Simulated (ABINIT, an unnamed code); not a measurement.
# BaTiO3 (P4mm): one GW calculation in two programs, part 2 of 3

Wanted: a cross-check of GW on BaTiO3 (P4mm) between programs and kinds of potentials.

ABINIT 10.8.3 and the unnamed code; PBE and many-body steps on it, plane waves. Known limits of the many-body steps: not at the basis limit; no spin-orbit coupling; coarse k mesh.

So far. Step 3 (Screening, 4×4×4 mesh, 188 bands, screening to 176.9 eV): Local fields lower ε∞ by 8 %. On a Γ-centred mesh this coarse the value itself is usually too large, while a short band sum pulls it down. Step 4 (ABINIT, norm-conserving, Godby-Needs plasmon pole): The gap on the mesh goes from 1.83 eV to 3.27 eV, a correction of +1.44 eV.

The database entry behind the starting cell differs from later determinations by our own check (c/a about 0.6 % short), so it need not match the best structure at ambient conditions.

## 6. ABINIT, norm-conserving, contour deformation

This step: G0W0 on PBE, plane waves, norm-conserving pseudopotentials.

run.abi

```
acell 3*1.0 Angstrom
rprim 
  3.999800000000 0.000000000000 0.000000000000
  0.000000000000 3.999800000000 0.000000000000
  0.000000000000 0.000000000000 4.018000000000
ntypat 3
znucl 56 22 8
natom 5
typat 1 2 3 3 3
xred 
  0.000000000000 0.000000000000 0.000000000000
  0.500000000000 0.500000000000 0.490000000000
  0.500000000000 0.500000000000 0.019000000000
  0.500000000000 0.000000000000 0.517000000000
  0.000000000000 0.500000000000 0.517000000000
pp_dirpath "pseudos"
pseudos "Ba.upf, Ti.upf, O.upf"
ecut 38
ngkpt 4 4 4
nshiftk 1
shiftk 0 0 0
kptopt 1
chksymbreak 0
istwfk *1
occopt 1
irdwfk 1
optdriver 4
nband 188
gwcalctyp 2
ecutsigx 38
symsigma 1
nkptgw 2
kptgw 
  0.5000000000 0.5000000000 0.5000000000
  0.0000000000 0.0000000000 0.0000000000
bdgw 
  18 23
  19 23
ecuteps 6.5
irdscr 1
gwmem 01
indata_prefix "in"
outdata_prefix "out"
tmpdata_prefix "tmp"
```

On the command line:

```bash
> OMP_NUM_THREADS=1 mpirun -n 16 abinit run.abi > log
```

Numbers of over 12 decimals in the logs are rounded to 6 here.

The program printed:

```text
.Version 10.8.3 of ABINIT. v10.8.2 released Aug 2026.

 Symmetries : space group P4 m m (# 99); Bravais tP (primitive tetrag.)
[... echo of the input left out ...]
== DATASET  1 ==================================================================
-   mpi_nproc: 16, omp_nthreads: 1 (-1 if OMP is not activated)

--- !DatasetInfo
iteration_state: {dtset: 1, }
dimensions: {natom: 5, nkpt: 18, mband: 188, nsppol: 1, nspinor: 1, nspden: 1, mpw: 4929, }
cutoff_energies: {ecut:  38.0, pawecutdg:  -1.0, }
electrons: {nelect:   4.00000000E+01, charge:   0.00000000E+00, occopt:   1.00000000E+00, tsmear:   1.00000000E-02, }

 SIGMA: Calculation of the GW corrections

 Based on a program developped by R.W. Godby, V. Olevano, G. Onida, and L. Reining.
 Incorporated in ABINIT by V. Olevano, G.-M. Rignanese, and M. Torrent.
.Using double precision arithmetic ; gwpc =  8

[... cell and pseudopotentials left out ...]
--------------------------------------------------------------------------------

 ==== K-mesh for the wavefunctions ====
 Number of points in the irreducible wedge :    18
[... list of points left out ...]
 Together with  8 symmetry operations and time-reversal symmetry
 yields    64 points in the full Brillouin Zone.

 ==== Q-mesh for screening function ====
 Number of points in the irreducible wedge :    18
[... list of points left out ...]
 Together with  8 symmetry operations and time-reversal symmetry
 yields    64 points in the full Brillouin Zone.

 vcoul_init : cutoff-mode = AUXILIARY_FUNCTION
 q-points for optical limit:   1
     1)      0.000010    0.000020    0.000030
 setmesh: FFT mesh size selected  =    45x   45x   45
          total number of points  =        91125

 Number of electrons calculated from density =   40.0000; Expected =   40.0000
[...]
number of omega for Sigma on real axis              0
 max omega for Sigma on real axis  [eV]           0.00
 zcut for avoiding poles [eV]                     0.10

 EPSILON^-1 parameters (SCR file):
 dimension of the eps^-1 matrix on file            341
 dimension of the eps^-1 matrix used               341
 number of plane-waves for wavefunctions          4929
 number of bands                                   188
 number of q-points in IBZ                          18
 number of frequencies                              24
 number of real frequencies                         16
 number of imag frequencies                          8

 matrix elements of self-energy operator (all in [eV])

 Perturbative Calculation

--- !SelfEnergy_ee
iteration_state: {dtset: 1, }
kpoint     : [   0.500,    0.500,    0.500, ]
spin       : 1
KS_gap     :    4.212
QP_gap     :    5.710
Delta_QP_KS:    1.499
data: !SigmaeeData |
     Band     E0 <VxcDFT>   SigX SigC(E0)      Z dSigC/dE  Sig(E)    E-E0       E
       18   6.549 -19.970 -25.000   4.787   0.702  -0.424 -20.140  -0.171   6.378
       18   0.000   0.000   0.000   0.000   0.000   0.000   0.000   0.000   0.000
       19   6.549 -19.970 -25.000   4.787   0.702  -0.424 -20.140  -0.171   6.378
[...]
--- !SelfEnergy_ee
iteration_state: {dtset: 1, }
kpoint     : [   0.000,    0.000,    0.000, ]
spin       : 1
KS_gap     :    2.106
QP_gap     :    3.579
Delta_QP_KS:    1.473
data: !SigmaeeData |
     Band     E0 <VxcDFT>   SigX SigC(E0)      Z dSigC/dE  Sig(E)    E-E0       E
[...]
23   8.671 -19.000 -11.886  -5.319   0.725  -0.380 -17.700   1.301   9.971
       23   0.000   0.000   0.000   0.000   0.000   0.000   0.000   0.000   0.000

== END DATASET(S) ==============================================================
================================================================================

 -outvars: echo values of variables after computation  --------
           etotal      0.0000000000E+00
            nband         188
             nkpt          18
          spgroup          99
 [... the other variables as echoed above ...]

 Calculation completed.
```

Numbers from this step:

| Quantity | Value |
| --- | --- |
| G0W0 gap on the points computed | 3.292 eV |
| starting gap on the mesh | 1.826 eV |
| k of the valence top | 0.5, 0.5, 0.5 |
| k of the conduction bottom | 0, 0, 0 |
| Z at the valence top | 0.701 |
| Z at the conduction bottom | 0.726 |
| least direct G0W0 gap on the computed points | 3.579 eV |

Against G0W0 in ABINIT (4×4×4 mesh, 188 bands, screening to 176.9 eV, Godby-Needs plasmon pole), the gap moves by +0.022 eV.

## 7. The unnamed code, norm-conserving, Godby-Needs plasmon pole

This step: unnamed code; G0W0 on PBE, plane waves, norm-conserving pseudopotentials.

Now the one-shot GW correction: screening in the RPA, then the self-energy of the levels asked for.

input.yaml

```yaml
crystal:
  lattice:
    - [3.9998, 0.0, 0.0]
    - [0.0, 3.9998, 0.0]
    - [0.0, 0.0, 4.018]
  atoms:
    - { symbol: Ba, position: [0.0, 0.0, 0.0] }
    - { symbol: Ti, position: [0.5, 0.5, 0.49] }
    - { symbol: O, position: [0.5, 0.5, 0.019] }
    - { symbol: O, position: [0.5, 0.0, 0.517] }
    - { symbol: O, position: [0.0, 0.5, 0.517] }
kpoints:
  mp_grid: { grid: [4, 4, 4] }
hamiltonian:
  xc: pbe
  pseudopotentials: { kind: nc, accuracy: standard }
scf:
  occupations: { method: fixed }
gw:
  n_empty_bands: 168
  ecut_chi: 176.87
  qp_bands: [v2, c2]
  qp_kpoints: [[0.5, 0.5, 0.5], [0.0, 0.0, 0.0]]
  screening: { model: godby_needs }
  pair_densities: pseudo
  plasmon_pole_fit_frequency: 29.2917
basis:
  ecutwfc: 1034.03
```

On the command line:

```bash
> dft run input.yaml --threads 16 --pin off --max-ram 29491MiB --backend cpu --events-out ev --progress --plain --runs-dir out
```

The program printed:

```text
Warning: basis.ecutwfc = 1034.03 eV is below the records' recommended 1142.878222 eV, and the density's cutoff is lower with it unless basis.ecutrho_ratio is high enough to keep the records' density cutoff: compare with a run at a higher cutoff
Engine: dft, aarch64-unknown-linux-gnu
Pseudopotentials: kind: nc
Pseudopotential: Ba, nc, valence charge 10, recommended cutoff 770 eV (normal), Ba.nc.paw (PseudoDojo's, or run here from an input of PseudoDojo's; its table is named by hamiltonian.pseudopotentials.accuracy)
Pseudopotential: Ti, nc, valence charge 12, recommended cutoff 1142.878222 eV (normal), Ti.nc.paw (PseudoDojo's, or run here from an input of PseudoDojo's; its table is named by hamiltonian.pseudopotentials.accuracy)
Pseudopotential: O, nc, valence charge 6, recommended cutoff 1142.878222 eV (normal), O.nc.paw (PseudoDojo's, or run here from an input of PseudoDojo's; its table is named by hamiltonian.pseudopotentials.accuracy)
Functional definition: PBE
  parameter kappa = 0.804
  parameter beta = 0.066725
  exchange = pbe_x(kappa = kappa, mu = beta*pi^2/3)
  correlation = pbe_c(beta = beta)
Crystal: 5 atoms, lattice volume = 64.282 Å³
Basis set: ecut = 1034.03 eV, 4929 PW (Γ)
Bands: 25, of which v1, the nominal top of the filled ones, is band 20 counted from 1 (19 counted from 0)
Symmetry: 8 space group operations
Space group: P4mm (ITA 99), of the structure as read, at distance tolerance 4.0e-5 Å
k-points: 18 of 64 (time reversal used)
Non-local potential: Ba, projectors of the file, l = 0: 2, l = 1: 2, l = 2: 2, l = 3: 2
Non-local potential: Ti, projectors of the file, l = 0: 2, l = 1: 2, l = 2: 2
Non-local potential: O, projectors of the file, l = 0: 2, l = 1: 2, l = 2: 1
Initial density: superposition of atomic densities (chi_scale 0.1, normalization cell, long waves kept (reshape's long-wave potential 0.00 eV rms))
Initial wavefunctions: pseudopotential atomic-orbital guess
Functional: x = pbe(κ = 0.804, μ = 0.219515), c = pbe(β = 0.066725)
SCF iter   1: F=—  HF=-3736.562975 eV  |F-HF|=—  |Δ(HF+E_count)|=         —  Δρ=5.02e-2  dr2=1.87e0  ethr=3.10e-3  ⟨swp⟩=5.9  Hψ=1886  notcnv=0  defer=37
preconditioner: auto → Resta (q_TF=auto, 2.521 Å⁻¹)  ε∞=5.8  [insulator: Δε(μ)=2.428 eV  Ē_g=11.615 eV  n_scr=18 (ndim 8)  ℏωp=25.4 eV  f_vac=0.000  ε∞_Penn≈5.8]
SCF iter   2: F=—  HF=-3736.157907 eV  |F-HF|=—  |Δ(HF+E_count)|=   4.05e-1  Δρ=2.78e-2  dr2=4.81e-1  ethr=3.10e-3  ⟨swp⟩=3.6  Hψ=716  notcnv=0  defer=39
SCF iter   3: F=—  HF=-3736.088645 eV  |F-HF|=—  |Δ(HF+E_count)|=   6.93e-2  Δρ=1.83e-2  dr2=2.23e-1  ethr=1.20e-3  ⟨swp⟩=2.6  Hψ=787  notcnv=0  defer=44
SCF iter   4: F=—  HF=-3736.054898 eV  |F-HF|=—  |Δ(HF+E_count)|=   3.37e-2  Δρ=4.94e-3  dr2=1.38e-2  ethr=5.56e-4  ⟨swp⟩=3.1  Hψ=743  notcnv=0  defer=46
SCF iter   5: F=—  HF=-3736.056541 eV  |F-HF|=—  |Δ(HF+E_count)|=   1.64e-3  Δρ=1.27e-3  dr2=6.20e-4  ethr=3.45e-5  ⟨swp⟩=3.1  Hψ=917  notcnv=0  defer=50
SCF iter   6: F=—  HF=-3736.057152 eV  |F-HF|=—  |Δ(HF+E_count)|=   6.12e-4  Δρ=3.52e-4  dr2=7.10e-5  ethr=1.55e-6  ⟨swp⟩=2.0  Hψ=772  notcnv=0  defer=50
SCF iter   7: F=—  HF=-3736.057155 eV  |F-HF|=—  |Δ(HF+E_count)|=   3.07e-6  Δρ=1.50e-4  dr2=1.16e-5  ethr=1.77e-7  ⟨swp⟩=2.2  Hψ=698  notcnv=0  defer=44
SCF iter   8: F=—  HF=-3736.057154 eV  |F-HF|=—  |Δ(HF+E_count)|=   8.41e-7  Δρ=4.53e-5  dr2=8.04e-7  ethr=2.89e-8  ⟨swp⟩=2.0  Hψ=692  notcnv=0  defer=45
SCF iter   9: F=-3736.057155 eV  HF=-3736.057155 eV  |F-HF|=2.25e-8  |Δ(HF+E_count)|=   5.45e-7  Δρ=8.09e-6  dr2=3.63e-8  ethr=2.50e-10  ⟨swp⟩=13.9  Hψ=2932  notcnv=0
SCF 1 converged in 9 iterations: F = -3736.057155 eV  dr2 = 3.63e-8
NSCF: frozen V_eff on 18 k-points
G₀W₀ screening: q 1/18
[... further progress lines ...]
SCF converged after 9 iterations
Free energy (F): -3736.057155 eV
Harris-Foulkes:  -3736.057155 eV  (|F-HF|=2.25e-8)
Internal energy: -3736.057155 eV  (E = F + TS)
E sigma→0 (E₀):  -3736.057155 eV
Fermi energy:    10.347628 eV
--- Per-component energies (eV) ---
  E_band       = -139.500704
  E_kinetic    = 1707.663395
  E_local      = -2600.189403  (includes V_loc(G=0)·N_el)
  E_nonlocal   = -78.229638
  E_hartree    = 811.852854
  E_xc         = -760.776425
  E_vxc        = -792.448605  (∫ρ·V_xc dr)
  E_ewald      = -2816.377938
  E_smearing   = -0.000000  (= −TS)
  E_closure    = -0.000000  (closes the sum)
  Σ components = -3736.057155   (vs F -3736.057155, Δ=0.00e0)
--- Band table (eV; the first three rows and the last of 18) ---
  k-point 0: bands = [... 16 lower, 9.1983, 10.0747, 10.0882, 10.0882, 12.1913, 12.4025, 12.4025, 14.4015, ... 1 higher]
  k-point 1: bands = [... 16 lower, 8.7995, 9.1096, 9.8640, 9.8640, 12.2542, 13.2317, 13.2317, 14.4009, ... 1 higher]
  k-point 2: bands = [... 16 lower, 8.4552, 8.4613, 9.6737, 9.6737, 12.3194, 13.9510, 13.9510, 14.4020, ... 1 higher]
  k-point 17: bands = [... 16 lower, 7.9949, 10.2651, 10.2651, 10.3476, 14.5689, 14.5689, 14.5692, 17.0030, ... 1 higher]
--- G₀W₀: ω_p = 29.2917 eV, 64 q-points, 168 empty bands' worth ---
  eigenvalues of the whole cell's RPA ε∞ on this k-mesh (on a slab, of 1 + 4πα/V) = 6.0621, 6.4326, 6.4326; static W/v taken at q = 0 is 0.158501
  GN-PPA: 2365824/7580799 pairs with Re ω̃² < 0 across q-mesh
    ik  band        ε_KS         Σx   Σc(E_QP)       V_xc       Z   E_QP_lin       E_QP  E_QP is
     0    19     10.0882   -24.6434     4.4344   -20.0698  0.7642     9.9488     9.9490  root
     0    20     10.0882   -24.6434     4.4344   -20.0698  0.7642     9.9488     9.9490  root
     0    21     12.1913   -11.4152    -6.0882   -18.8287  0.7745    13.5284    13.5166  root
     0    22     12.4025   -11.8944    -5.7845   -19.0139  0.7737    13.7485    13.7374  root
    17    19     10.2651   -24.9864     4.9247   -19.9259  0.7580    10.1293    10.1294  root
    17    20     10.3476   -25.0176     4.9537   -19.9464  0.7573    10.2301    10.2302  root
    17    21     14.5689   -13.1861    -7.0129   -21.8581  0.7425    16.2523    16.2281  root
    17    22     14.5689   -13.1861    -7.0129   -21.8581  0.7425    16.2523    16.2281  root
```

Elapsed: 38 s, on 16 threads; peak memory 3.8 GiB; 8.9 min of CPU time.

Reading the cycles: dr2 is the Hartree energy of the density residual (eV), the measure of convergence; HF is the Harris–Foulkes estimate of the energy, which meets the free energy F at convergence.

This step gave:

```yaml
g0w0_gap_on_the_points_computed: 3.286 eV
starting_gap_on_the_mesh: 1.844 eV
z_at_the_valence_top: 0.7573
z_at_the_conduction_bottom: 0.7745
k_of_the_valence_top: -0.5, -0.5, -0.5
k_of_the_conduction_bottom: 0, 0, 0
gap_by_the_linearised_equation: 3.298 eV
```

Against G0W0 in ABINIT (4×4×4 mesh, 188 bands, screening to 176.9 eV, Godby-Needs plasmon pole), the gap moves by +0.016 eV.

[end of part 2 of 3]

[Paths, hosts, dates, memory and timing lines, banners, echoed tables and standing remarks are left out of the program output.]

[Logs are printed without paths, hosts, clocks, repeated set-up lines and the standing remarks that a program may print on its own settings, such as how far it seeks lower states.]

[Runs of the session that timed out or met a known fault of the program may be left out.]

[Hosts, paths, dates, database ids (printed as entryN), source tags and the programs' standing remarks are cut or masked in the printed files.]

[G0W0 gaps are taken among the corrected bands and points alone; a level outside them can change the order at an edge.]

[Where the unnamed code stands beside ABINIT at settings called matched, ABINIT's density can come from a denser mesh and the files from another edition; pairs whose starting gaps differed by over 0.03 eV were left out, so agreement reads better than it is.]
